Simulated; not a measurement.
# Charge state 0 of H_i (6-fold void) in Na3ScF6 (P2_1/c)

How does the lattice of Na3ScF6 (P2_1/c) respond to H_i (6-fold void) at charge 0, and which states lie at the filling edge? The model is a cell of 80 host atoms with 1 H put in.

Method: plane-wave PAW DFT, LDA; relaxation and single points of a defect supercell.

### Step 1. The structure

The cell holds 81 atoms: 24 Na, 8 Sc, 48 F and 1 H. Its edges and angles: a = 14.420 Å, b = 9.704 Å, c = 14.420 Å, α = 131.2°, β = 133.5°, γ = 78.7°. It derives from Na3ScF6 (space group P2_1/c). Nearest the centre at fractional (0.247, 0.262, 0.075): H81 at 0.00 Å, F73 at 1.92 Å, F57 at 1.93 Å, Na6 at 1.95 Å, F33 at 1.95 Å, Na22 at 1.97 Å, F41 at 2.00 Å, Na14 at 2.66 Å.

The host's dielectric constants go in as inputs: (2.12, 2.10, 2.11) for the electrons alone, principal values (6.13, 7.03, 30.48) with the ions, computed on the host (DFPT, PBEsol, on the LDA cell), and a cell off the functional's own equilibrium shifts the ionic part.

The cell's shortest repeat is 9.7 Å.

The run is spin-polarised, with the moment locked to 1 μB.

### Step 2. Relaxation, LDA

Each atom starts 0.05 Å or so off its site in a random direction. Forces are taken at the zone centre alone. The electron count is odd, so at least one spin is unpaired; this run locks the moment at 1 μB.

Input file q0_M1.relax_smeared/input.yaml:

```yaml
crystal:
  lattice:
    - [-10.68146621, 5.68821058, 7.84193655]
    - [0.17200666, -5.68821058, 7.85997114]
    - [10.68146621, 5.68821058, -7.84193655]
  atoms:
    - { symbol: Na, position: [0.34966578, 0.27038731, 0.35974352] }
    - { symbol: Na, position: [0.34966578, 0.77038731, 0.85974352] }
    - { symbol: Na, position: [0.84966578, 0.27038731, 0.85974352] }
    - { symbol: Na, position: [0.84966578, 0.77038731, 0.35974352] }
    - { symbol: Na, position: [0.08935622, 0.47961269, 0.32927847] }
    - { symbol: Na, position: [0.08935622, 0.97961269, 0.82927847] }
    - { symbol: Na, position: [0.58935622, 0.47961269, 0.82927847] }
    - { symbol: Na, position: [0.58935622, 0.97961269, 0.32927847] }
    - { symbol: Na, position: [0.15033422, 0.22961269, 0.64025648] }
    - { symbol: Na, position: [0.15033422, 0.72961269, 0.14025648] }
    - { symbol: Na, position: [0.65033422, 0.22961269, 0.14025648] }
    - { symbol: Na, position: [0.65033422, 0.72961269, 0.64025648] }
    - { symbol: Na, position: [0.41064378, 0.02038731, 0.67072153] }
    - { symbol: Na, position: [0.41064378, 0.52038731, 0.17072153] }
    - { symbol: Na, position: [0.91064378, 0.02038731, 0.17072153] }
    - { symbol: Na, position: [0.91064378, 0.52038731, 0.67072153] }
    - { symbol: Na, position: [0.25, 0.25, 0.5] }
    - { symbol: Na, position: [0.25, 0.75, 0.0] }
    - { symbol: Na, position: [0.75, 0.25, 0.0] }
    - { symbol: Na, position: [0.75, 0.75, 0.5] }
    - { symbol: Na, position: [0.25, 0.0, 0.75] }
    - { symbol: Na, position: [0.25, 0.5, 0.25] }
    - { symbol: Na, position: [0.75, 0.0, 0.25] }
    - { symbol: Na, position: [0.75, 0.5, 0.75] }
    - { symbol: Sc, position: [0.0, 0.25, 0.75] }
    - { symbol: Sc, position: [0.0, 0.75, 0.25] }
    - { symbol: Sc, position: [0.5, 0.25, 0.25] }
    - { symbol: Sc, position: [0.5, 0.75, 0.75] }
    - { symbol: Sc, position: [0.0, 0.0, 0.0] }
    - { symbol: Sc, position: [0.0, 0.5, 0.5] }
    - { symbol: Sc, position: [0.5, 0.0, 0.5] }
    - { symbol: Sc, position: [0.5, 0.5, 0.0] }
    - { symbol: F, position: [0.18432817, 0.41876504, 0.02098419] }
    - { symbol: F, position: [0.18432817, 0.91876504, 0.52098419] }
    - { symbol: F, position: [0.68432817, 0.41876504, 0.52098419] }
    - { symbol: F, position: [0.68432817, 0.91876504, 0.02098419] }
    - { symbol: F, position: [0.10221915, 0.33123496, 0.51556313] }
    - { symbol: F, position: [0.10221915, 0.83123496, 0.01556313] }
    - { symbol: F, position: [0.60221915, 0.33123496, 0.01556313] }
    - { symbol: F, position: [0.60221915, 0.83123496, 0.51556313] }
    - { symbol: F, position: [0.31567183, 0.08123496, 0.97901581] }
    - { symbol: F, position: [0.31567183, 0.58123496, 0.47901581] }
    - { symbol: F, position: [0.81567183, 0.08123496, 0.47901581] }
    - { symbol: F, position: [0.81567183, 0.58123496, 0.97901581] }
    - { symbol: F, position: [0.39778085, 0.16876504, 0.48443687] }
    - { symbol: F, position: [0.39778085, 0.66876504, 0.98443687] }
    - { symbol: F, position: [0.89778085, 0.16876504, 0.98443687] }
    - { symbol: F, position: [0.89778085, 0.66876504, 0.48443687] }
    - { symbol: F, position: [0.06253933, 0.04486632, 0.6629523] }
    - { symbol: F, position: [0.06253933, 0.54486632, 0.1629523] }
    - { symbol: F, position: [0.56253933, 0.04486632, 0.1629523] }
    - { symbol: F, position: [0.56253933, 0.54486632, 0.6629523] }
    - { symbol: F, position: [0.11808598, 0.20513368, 0.26767301] }
    - { symbol: F, position: [0.11808598, 0.70513368, 0.76767301] }
    - { symbol: F, position: [0.61808598, 0.20513368, 0.76767301] }
    - { symbol: F, position: [0.61808598, 0.70513368, 0.26767301] }
    - { symbol: F, position: [0.43746067, 0.45513368, 0.3370477] }
    - { symbol: F, position: [0.43746067, 0.95513368, 0.8370477] }
    - { symbol: F, position: [0.93746067, 0.45513368, 0.8370477] }
    - { symbol: F, position: [0.93746067, 0.95513368, 0.3370477] }
    - { symbol: F, position: [0.38191402, 0.29486632, 0.73232699] }
    - { symbol: F, position: [0.38191402, 0.79486632, 0.23232699] }
    - { symbol: F, position: [0.88191402, 0.29486632, 0.23232699] }
    - { symbol: F, position: [0.88191402, 0.79486632, 0.73232699] }
    - { symbol: F, position: [0.34829856, 0.33201458, 0.913991] }
    - { symbol: F, position: [0.34829856, 0.83201458, 0.413991] }
    - { symbol: F, position: [0.84829856, 0.33201458, 0.413991] }
    - { symbol: F, position: [0.84829856, 0.83201458, 0.913991] }
    - { symbol: F, position: [0.08197642, 0.41798542, 0.76628398] }
    - { symbol: F, position: [0.08197642, 0.91798542, 0.26628398] }
    - { symbol: F, position: [0.58197642, 0.41798542, 0.26628398] }
    - { symbol: F, position: [0.58197642, 0.91798542, 0.76628398] }
    - { symbol: F, position: [0.15170144, 0.16798542, 0.086009] }
    - { symbol: F, position: [0.15170144, 0.66798542, 0.586009] }
    - { symbol: F, position: [0.65170144, 0.16798542, 0.586009] }
    - { symbol: F, position: [0.65170144, 0.66798542, 0.086009] }
    - { symbol: F, position: [0.41802358, 0.08201458, 0.23371602] }
    - { symbol: F, position: [0.41802358, 0.58201458, 0.73371602] }
    - { symbol: F, position: [0.91802358, 0.08201458, 0.73371602] }
    - { symbol: F, position: [0.91802358, 0.58201458, 0.23371602] }
    - { symbol: H, position: [0.24675, 0.2619, 0.075462] }
  host:
    repeats: [1, 1, 1]
    atoms:
      - { symbol: Na, position: [0.34966578, 0.27038731, 0.35974352] }
      - { symbol: Na, position: [0.34966578, 0.77038731, 0.85974352] }
      # ... 78 more atoms of the perfect host
basis:
  ecutwfc: 420
  xc_grid: 2
hamiltonian:
  xc: lda
kpoints:
  mp_grid: { grid: [1, 1, 1] }
magnetization:
  spin_polarized: true
  initial_magnetization: 1
  spin_locking: { lock_magnetization: hard }
scf:
  occupations: { method: fermi_dirac, width: 0.01 }
  max_iter: 80
output:
  forces: true
  charged_corrections:
    epsilon: [2.12, 2.1, 2.11]
    static_epsilon: [[7.51, 0.0, -5.63], [0.0, 7.03, 0.0], [-5.63, 0.0, 29.1]]
    defect_position: [0.24675, 0.2619, 0.075462]
relax:
  f_tol: 0.01
  max_steps: 80
  random_displacement: { amplitude: 0.05, seed: 4228 }
checkpoint:
  write: "../q0_M1.relax_smeared.run"
  compress: false
  write_wavefunctions: true
  write_every: 100000
```

Started as:

```sh
> dft run input.yaml --threads 4 --pin off --max-ram 7536MiB --backend cpu --events-out ev --progress --plain --runs-dir out
```

Numbers of over 12 decimals in the logs are rounded to 6 here.

The log of the run:

```text
[... repeated set-up lines and file paths are left out, and long positions are rounded to six places ...]
Engine: dft, aarch64-unknown-linux-gnu
Pseudopotentials: kind: paw
Pseudopotential: Na, paw, valence charge 9, recommended cutoff 420 eV (normal), Na.paw
Pseudopotential: Sc, paw, valence charge 11, recommended cutoff 420 eV (normal), Sc.paw
Pseudopotential: F, paw, valence charge 7, recommended cutoff 420 eV (normal), F.paw
Pseudopotential: H, paw, valence charge 1, recommended cutoff 420 eV (normal), H.paw
Functional definition: SPW92
  exchange = slater_x
  correlation = pw_c
Crystal: 81 atoms, lattice volume = 970.464 Å³
Basis set: ecut = 420 eV, 18977 PW (Γ), exchange–correlation on 200×144×200 points (8 copies of the dense FFT grid, shifted against one another)
Bands: 402, of which v1, the nominal top of the filled ones, is band 321 counted from 1 (320 counted from 0)
Symmetry: 1 space group operations
k-points: 1
Non-local potential: Na, projectors of the file, l = 0: 3, l = 1: 2, l = 2: 1
Non-local potential: Sc, projectors of the file, l = 0: 3, l = 1: 2, l = 2: 3, l = 3: 1
Non-local potential: F, projectors of the file, l = 0: 2, l = 1: 2, l = 2: 1
Non-local potential: H, projectors of the file, l = 0: 2, l = 1: 1
PAW form: soft (Blöchl's): semilocal exchange-correlation on the pseudo side does not see the compensation charge
PAW frozen core: Na, regenerated for the run's functional, and the local potential with it (the file was generated under x = pbe(κ = 0.804, μ = 0.219515), c = pbe(β = 0.066725))
PAW frozen core: Sc, regenerated for the run's functional, and the local potential with it (the file was generated under x = pbe(κ = 0.804, μ = 0.219515), c = pbe(β = 0.066725))
PAW frozen core: F, regenerated for the run's functional, and the local potential with it (the file was generated under x = pbe(κ = 0.804, μ = 0.219515), c = pbe(β = 0.066725))
PAW one-centre angular grid: Na, 110 points (default); XC on 64 Gauss nodes
PAW one-centre angular grid: Sc, 590 points (default); XC on 64 Gauss nodes
PAW one-centre angular grid: F, 110 points (default); XC on 64 Gauss nodes
PAW one-centre angular grid: H, 110 points (default); XC on 64 Gauss nodes
Initial density: superposition of atomic densities (chi_scale 0.1, normalization cell, long waves kept (reshape's long-wave potential 0.10 eV rms))
Starting moments: Σ|m| = 1 μB on 81 of 81 sites
Initial wavefunctions: pseudopotential atomic-orbital guess
Functional: x = slater, c = lda
SCF iter   1: F=—  HF=-90230.016934 eV  |F-HF|=—  |Δ(HF+E_count)|=         —  Δρ=8.92e-2 (↑8.88e-2 ↓8.92e-2)  dr2=2.56e2  dr2_m=2.65e-1  M=1.000 μB ∫|m|=1.064 μB  β_m=0.30  ethr=3.10e-3  ⟨swp⟩=5.0  Hψ=2672  notcnv=0  defer=24
preconditioner: auto → Resta (q_TF=auto, 2.546 Å⁻¹)  ε∞=4.2  [insulator: Δε(μ)=1.088 eV  Ē_g=13.049 eV  σ=0.010 eV  W_gap=1.00  n_scr=262 (ndim 8)  ℏωp=23.4 eV  f_vac=0.000  D(μ)=0.00/eV (n_scr^D=0)  ε∞_Penn≈4.2]
spin=Collinear: Resta preconditioning applied to the charge; magnetization (m = ρ↑ − ρ↓) channel mixes plain (no charge-response kernel on spin).
SCF iter   2: F=—  HF=-90170.207869 eV  |F-HF|=—  |Δ(HF+E_count)|=    5.98e1  Δρ=3.39e-2 (↑3.33e-2 ↓3.39e-2)  dr2=4.08e1  dr2_m=2.35e-1  M=1.000 μB ∫|m|=1.053 μB  β_m=0.36  ethr=3.10e-3  ⟨swp⟩=3.0  Hψ=1576  notcnv=0  defer=134
SCF iter   3: F=—  HF=-90157.909777 eV  |F-HF|=—  |Δ(HF+E_count)|=    1.23e1  Δρ=1.69e-2 (↑1.67e-2 ↓1.69e-2)  dr2=1.28e1  dr2_m=9.17e-2  M=1.000 μB ∫|m|=1.041 μB  β_m=0.60  ethr=3.10e-3  ⟨swp⟩=2.0  Hψ=1470  notcnv=0  defer=148
SCF iter   4: F=—  HF=-90152.469810 eV  |F-HF|=—  |Δ(HF+E_count)|=    5.44e0  Δρ=4.39e-3 (↑4.33e-3 ↓4.39e-3)  dr2=1.01e0  dr2_m=1.85e-3  M=1.000 μB ∫|m|=1.028 μB  β_m=0.69  ethr=2.00e-3  ⟨swp⟩=3.5  Hψ=1200  notcnv=0  defer=148
SCF iter   5: F=—  HF=-90152.122210 eV  |F-HF|=—  |Δ(HF+E_count)|=   3.48e-1  Δρ=1.87e-3 (↑1.86e-3 ↓1.87e-3)  dr2=1.21e-1  dr2_m=2.18e-4  M=1.000 μB ∫|m|=1.022 μB  β_m=0.73  ethr=1.57e-4  ⟨swp⟩=6.5  Hψ=1597  notcnv=0  defer=147
SCF iter   6: F=—  HF=-90152.114205 eV  |F-HF|=—  |Δ(HF+E_count)|=   8.01e-3  Δρ=1.03e-3 (↑1.02e-3 ↓1.03e-3)  dr2=2.66e-2  dr2_m=3.65e-5  M=1.000 μB ∫|m|=1.022 μB  β_m=0.70  ethr=1.90e-5  ⟨swp⟩=7.5  Hψ=1261  notcnv=0  defer=148
SCF iter   7: F=—  HF=-90152.112022 eV  |F-HF|=—  |Δ(HF+E_count)|=   2.18e-3  Δρ=2.17e-4 (↑2.12e-4 ↓2.17e-4)  dr2=1.42e-3  dr2_m=3.38e-6  M=1.000 μB ∫|m|=1.021 μB  β_m=0.74  ethr=4.15e-6  ⟨swp⟩=5.0  Hψ=1227  notcnv=0  defer=147
SCF iter   8: F=—  HF=-90152.114452 eV  |F-HF|=—  |Δ(HF+E_count)|=   2.43e-3  Δρ=6.24e-5 (↑6.16e-5 ↓6.24e-5)  dr2=2.07e-4  dr2_m=3.55e-7  M=1.000 μB ∫|m|=1.021 μB  β_m=0.87  ethr=2.21e-7  ⟨swp⟩=2.0  Hψ=1109  notcnv=0  defer=147
SCF iter   9: F=—  HF=-90152.114462 eV  |F-HF|=—  |Δ(HF+E_count)|=   9.86e-6  Δρ=3.87e-5 (↑3.70e-5 ↓3.87e-5)  dr2=3.52e-5  dr2_m=3.48e-8  M=1.000 μB ∫|m|=1.021 μB  β_m=0.76  ethr=3.23e-8  ⟨swp⟩=2.0  Hψ=1250  notcnv=0  defer=147
SCF iter  10: F=—  HF=-90152.114454 eV  |F-HF|=—  |Δ(HF+E_count)|=   7.58e-6  Δρ=1.26e-5 (↑1.23e-5 ↓1.26e-5)  dr2=5.00e-6  dr2_m=5.56e-9  M=1.000 μB ∫|m|=1.021 μB  β_m=0.77  ethr=5.50e-9  ⟨swp⟩=2.0  Hψ=1188  notcnv=0  defer=147
SCF iter  11: F=-90152.114454 eV  HF=-90152.114454 eV  |F-HF|=1.31e-7  |Δ(HF+E_count)|=   5.49e-7  Δρ=2.93e-6 (↑2.89e-6 ↓2.93e-6)  dr2=5.32e-7  dr2_m=5.75e-10  M=1.000 μB ∫|m|=1.021 μB  ethr=3.90e-10  ⟨swp⟩=3.0  Hψ=1859  notcnv=0
SCF 1 converged in 11 iterations: F = -90152.114454 eV  dr2 = 5.32e-7
  greatest PAW one-centre occupation: 0.999 electrons in one spin orbital (limit 2), on the Na atom at site 21 (counted from 0), in its partial waves of l = 0
relax step   1: F+E_penalty+E_count = -90152.11445373 eV  Δ(F+E_penalty+E_count) = +0.000e0 eV  max|allowed force component| = 1.527e0 eV/Å  Δτ_max = 0.0000 Å  (11 SCF iters, dr2 threshold 2.50e-6 eV, accepted)
[... the SCF cycles and remarks between the steps are left out from here to the last step ...]
relax step   2: F+E_penalty+E_count = -90152.73346812 eV  Δ(F+E_penalty+E_count) = -6.190e-1 eV  max|allowed force component| = 8.805e-1 eV/Å  Δτ_max = 0.1701 Å  (6 SCF iters, dr2 threshold 1.00e-4 eV, accepted)
relax step   3: F+E_penalty+E_count = -90153.01817715 eV  Δ(F+E_penalty+E_count) = -2.847e-1 eV  max|allowed force component| = 1.816e-1 eV/Å  Δτ_max = 0.1946 Å  (6 SCF iters, dr2 threshold 4.85e-5 eV, accepted)
relax step   4: F+E_penalty+E_count = -90153.08557000 eV  Δ(F+E_penalty+E_count) = -6.739e-2 eV  max|allowed force component| = 1.117e-1 eV/Å  Δτ_max = 0.1950 Å  (8 SCF iters, dr2 threshold 2.06e-6 eV, accepted)
[...]
relax step   8: F+E_penalty+E_count = -90153.13096852 eV  Δ(F+E_penalty+E_count) = -2.845e-3 eV  max|allowed force component| = 3.049e-2 eV/Å  Δτ_max = 0.0312 Å  (5 SCF iters, dr2 threshold 4.18e-6 eV, accepted)
relax step   9: F+E_penalty+E_count = -90153.13265004 eV  Δ(F+E_penalty+E_count) = -1.682e-3 eV  max|allowed force component| = 2.365e-2 eV/Å  Δτ_max = 0.0479 Å  (7 SCF iters, dr2 threshold 1.53e-7 eV, accepted)
relax step  10: F+E_penalty+E_count = -90153.13365354 eV  Δ(F+E_penalty+E_count) = -1.004e-3 eV  max|allowed force component| = 1.749e-2 eV/Å  Δτ_max = 0.0456 Å  (8 SCF iters, accepted)
relax step  11: F+E_penalty+E_count = -90153.13418870 eV  Δ(F+E_penalty+E_count) = -5.352e-4 eV  max|allowed force component| = 1.426e-2 eV/Å  Δτ_max = 0.0276 Å  (6 SCF iters, dr2 threshold 1.67e-7 eV, accepted)
relax step  12: F+E_penalty+E_count = -90153.13505903 eV  Δ(F+E_penalty+E_count) = -8.703e-4 eV  max|allowed force component| = 7.888e-3 eV/Å  Δτ_max = 0.0311 Å  (7 SCF iters, dr2 threshold 1.11e-7 eV, accepted)
relax step  13: F+E_penalty+E_count = -90153.13505907 eV  Δ(F+E_penalty+E_count) = -3.785e-8 eV  max|allowed force component| = 7.895e-3 eV/Å  Δτ_max = 0.0000 Å  (2 SCF iters, accepted)
SCF iter   1: F=—  HF=-90153.132847 eV  |F-HF|=—  |Δ(HF+E_count)|=         —  Δρ=1.11e-3 (↑1.11e-3 ↓1.01e-3)  dr2=1.37e-2  dr2_m=3.65e-3  M=1.000 μB ∫|m|=1.023 μB  β_m=0.30  ethr=2.55e-5  ⟨swp⟩=5.5  Hψ=1769  notcnv=0  defer=118
SCF iter   2: F=—  HF=-90153.133144 eV  |F-HF|=—  |Δ(HF+E_count)|=   2.97e-4  Δρ=7.97e-4 (↑7.97e-4 ↓7.14e-4)  dr2=7.07e-3  dr2_m=1.89e-3  M=1.000 μB ∫|m|=1.023 μB  β_m=0.65  ethr=2.14e-6  ⟨swp⟩=2.0  Hψ=1073  notcnv=0  defer=134
SCF iter   3: F=—  HF=-90153.133269 eV  |F-HF|=—  |Δ(HF+E_count)|=   1.24e-4  Δρ=8.54e-5 (↑8.54e-5 ↓7.89e-5)  dr2=1.73e-4  dr2_m=1.74e-6  M=1.000 μB ∫|m|=1.023 μB  β_m=0.65  ethr=1.10e-6  ⟨swp⟩=2.5  Hψ=1552  notcnv=0  defer=134
SCF iter   4: F=—  HF=-90153.133229 eV  |F-HF|=—  |Δ(HF+E_count)|=   3.95e-5  Δρ=3.70e-5 (↑3.59e-5 ↓3.70e-5)  dr2=3.86e-5  dr2_m=3.17e-7  M=1.000 μB ∫|m|=1.024 μB  β_m=0.68  ethr=2.70e-8  ⟨swp⟩=2.0  Hψ=1197  notcnv=0  defer=134
SCF iter   5: F=—  HF=-90153.135335 eV  |F-HF|=—  |Δ(HF+E_count)|=   2.11e-3  Δρ=1.34e-5 (↑1.34e-5 ↓1.33e-5)  dr2=6.84e-6  dr2_m=4.27e-8  M=1.000 μB ∫|m|=1.024 μB  β_m=0.77  ethr=6.02e-9  ⟨swp⟩=2.0  Hψ=1034  notcnv=0  defer=134
SCF iter   6: F=—  HF=-90153.135334 eV  |F-HF|=—  |Δ(HF+E_count)|=   1.19e-6  Δρ=5.50e-6 (↑4.42e-6 ↓5.50e-6)  dr2=8.52e-7  dr2_m=7.80e-9  M=1.000 μB ∫|m|=1.024 μB  β_m=0.72  ethr=1.07e-9  ⟨swp⟩=2.0  Hψ=1263  notcnv=0  defer=134
iter 7 did not close the SCF: its close was put off for a magnetic moment that had not settled (scf_convergence_deferred on its scf_iter line)
SCF iter   7: F=-90153.135334 eV  HF=-90153.135334 eV  |F-HF|=5.21e-8  |Δ(HF+E_count)|=   1.73e-7  Δρ=1.85e-6 (↑1.85e-6 ↓1.81e-6)  dr2=8.84e-8  dr2_m=1.48e-9  M=1.000 μB ∫|m|=1.024 μB  β_m=0.69  ethr=1.56e-11  ⟨swp⟩=2.0  Hψ=2533  notcnv=0
SCF iter   8: F=-90153.135334 eV  HF=-90153.135334 eV  |F-HF|=3.49e-10  |Δ(HF+E_count)|=   1.45e-8  Δρ=4.61e-7 (↑4.61e-7 ↓3.89e-7)  dr2=6.03e-9  dr2_m=3.13e-10  M=1.000 μB ∫|m|=1.024 μB  ethr=1.38e-11  ⟨swp⟩=1.0  Hψ=2039  notcnv=0
SCF 14 converged in 8 iterations: F = -90153.135334 eV  dr2 = 6.03e-9
relax step  14: F+E_penalty+E_count = -90153.13533393 eV  Δ(F+E_penalty+E_count) = -2.749e-4 eV  max|allowed force component| = 9.754e-3 eV/Å  Δτ_max = 0.0452 Å  (8 SCF iters, accepted)
NSCF: frozen V_eff on 1 k-points
the band table was solved once a step of the walk had ended and its energy, with any forces and stress, was formed, with the checks that follow a solve (2787 applications of the Hamiltonian). They found nothing against the state; [...]
SCF converged after 8 iterations
Stability checked in part: among states of this total moment the steps that led to this state did not find it unstable. No probe was made; neither looks for a lower state of another moment (fixed_total_moment; see scf.lower_state_search)
Magnetization: 1.0000 μB (321.0000 up, 320.0000 down)
Absolute magnetization: 1.0248 μB (∫|ρ↑−ρ↓|, with the PAW one-centre terms)
Spin contamination: 0.0015 ħ² per cell (⟨S²⟩ above its minimum at these occupations)
Per-site moments (μB) at R_I (Å): [(6.454040018740454e-5, 0.917415), (0.00105701, 0.900046), (1.2108137580395108e-5, 0.918270), [... 78 left out ...]
Free energy (F): -90153.135334 eV
Harris-Foulkes:  -90153.135334 eV  (|F-HF|=3.49e-10)
Internal energy: -90153.135334 eV  (E = F + TS)
E sigma→0 (E₀):  -90153.135334 eV
Fermi energy:    5.196477 (↑ 6.335179, ↓ 3.762573) eV
--- Per-component energies (eV) ---
  E_band       = -8005.344419
  E_kinetic    = 14921.577508
  E_local      = -61793.393413  (includes V_loc(G=0)·N_el)
  E_nonlocal   = 7089.119979
  E_hartree    = 22004.410696
  E_xc         = -5533.482654
  E_vxc        = -7130.855241  (∫ρ·V_xc dr)
  E_paw        = -22142.120988  (= ΣΔE_a)
  E_vpaw       = -5100.708694  (= ΣTr[D̂ρ^β])
  E_aug_tail   = 0.093608  (compensation charges beyond the density's cutoff)
  E_ewald      = -44710.596893
  E_core_change = 11.256825  (= ΣΔE_core)
  E_smearing   = -0.000000  (= −TS)
  E_closure    = -0.000000  (closes the sum)
  Σ components = -90153.135334   (vs F -90153.135334, Δ=0.00e0)
--- Forces (eV/Å), atoms counted from 1 ---
  atom   1  Na    -0.00029063     0.00035493    -0.00289717
  atom   2  Na     0.00079918     0.00018508     0.00054607
  [... 3 atoms left out ...]
  atom   6  Na     0.00145223    -0.00122974     0.00289663
  [... 7 atoms left out ...]
  atom  14  Na    -0.00347222    -0.00093584    -0.00503344
  [... 7 atoms left out ...]
  atom  22  Na     0.00042727    -0.00284796    -0.00056690
  [... 4 atoms left out ...]
  atom  27  Sc    -0.00975411     0.00423510     0.00182287
  [... 5 atoms left out ...]
  atom  33  F     -0.00073606    -0.00018522    -0.00094034
  [... 7 atoms left out ...]
  atom  41  F      0.00086037    -0.00194866     0.00010324
  [... 15 atoms left out ...]
  atom  57  F      0.00418245     0.00050856     0.00177596
  [... 15 atoms left out ...]
  atom  73  F      0.00096452     0.00225156    -0.00020789
  [... 5 atoms left out ...]
  atom  79  F      0.00004550     0.00011422    -0.00155602
  [... 1 atom left out ...]
  atom  81  H     -0.00143267    -0.00082485     0.00372301
  max |Σ_I F_I| component: 3.67e-5 eV/Å
--- Band table (eV) ---
  k-point 0 ↑: bands = ["-44.8336", "-44.8257", "-44.8187", "-44.8057", [... 394 left out ...] "14.7373", "14.7920", "14.8465", "14.9068"]
  k-point 0 ↓: bands = ["-44.8308", "-44.8256", "-44.8186", "-44.8057", [... 394 left out ...] "14.7602", "14.8008", "14.8510", "14.9188"]
--- Relaxed structure (14 steps of the walk, 14 accepted, 0 SCFs on fresh bases) ---
  F+E_penalty+E_count = -90153.13533393 eV   max|allowed force component| = 9.754e-3 eV/Å
  atoms:
    - { symbol: Na, position: [0.352378, 0.275970, 0.362566] }
    - { symbol: Na, position: [0.354410, 0.766500, 0.860017] }
    [... 3 atoms left out ...]
    - { symbol: Na, position: [0.080068, 0.963931, 0.816637] }
    [... 7 atoms left out ...]
    - { symbol: Na, position: [0.418986, 0.543488, 0.173300] }
    [... 7 atoms left out ...]
    - { symbol: Na, position: [0.255207, 0.505346, 0.255238] }
    [... 4 atoms left out ...]
    - { symbol: Sc, position: [0.496470, 0.246707, 0.248829] }
    [... 5 atoms left out ...]
    - { symbol: F, position: [0.185946, 0.446788, 0.030697] }
    [... 7 atoms left out ...]
    - { symbol: F, position: [0.313975, 0.039269, 0.964845] }
    [... 15 atoms left out ...]
    - { symbol: F, position: [0.445950, 0.454433, 0.361819] }
    [... 15 atoms left out ...]
    - { symbol: F, position: [0.149747, 0.167196, 0.083234] }
    [... 5 atoms left out ...]
    - { symbol: F, position: [0.919626, 0.086547, 0.739116] }
    [... 1 atom left out ...]
    - { symbol: H, position: [0.284271, 0.282254, 0.060538] }
```

Wall time 4.2 min (4 threads of Arm Neoverse V1, shared host); peak memory 2.6 GiB.

[end of part 1 of 2]

[Logs are printed without paths, hosts, clocks, repeated set-up lines and the standing remarks that a program may print on its own settings, such as how far it seeks lower states.]

[Hosts, paths, dates, database ids (printed as entryN), source tags and the programs' standing remarks are cut or masked in the printed files.]

[A defect's name tells the site on which it was built; relaxed atoms can leave that site.]

[For some hosts the program warned that the k-mesh of the response run may be too coarse for force constants and the static dielectric constant; such warnings are not shown here.]
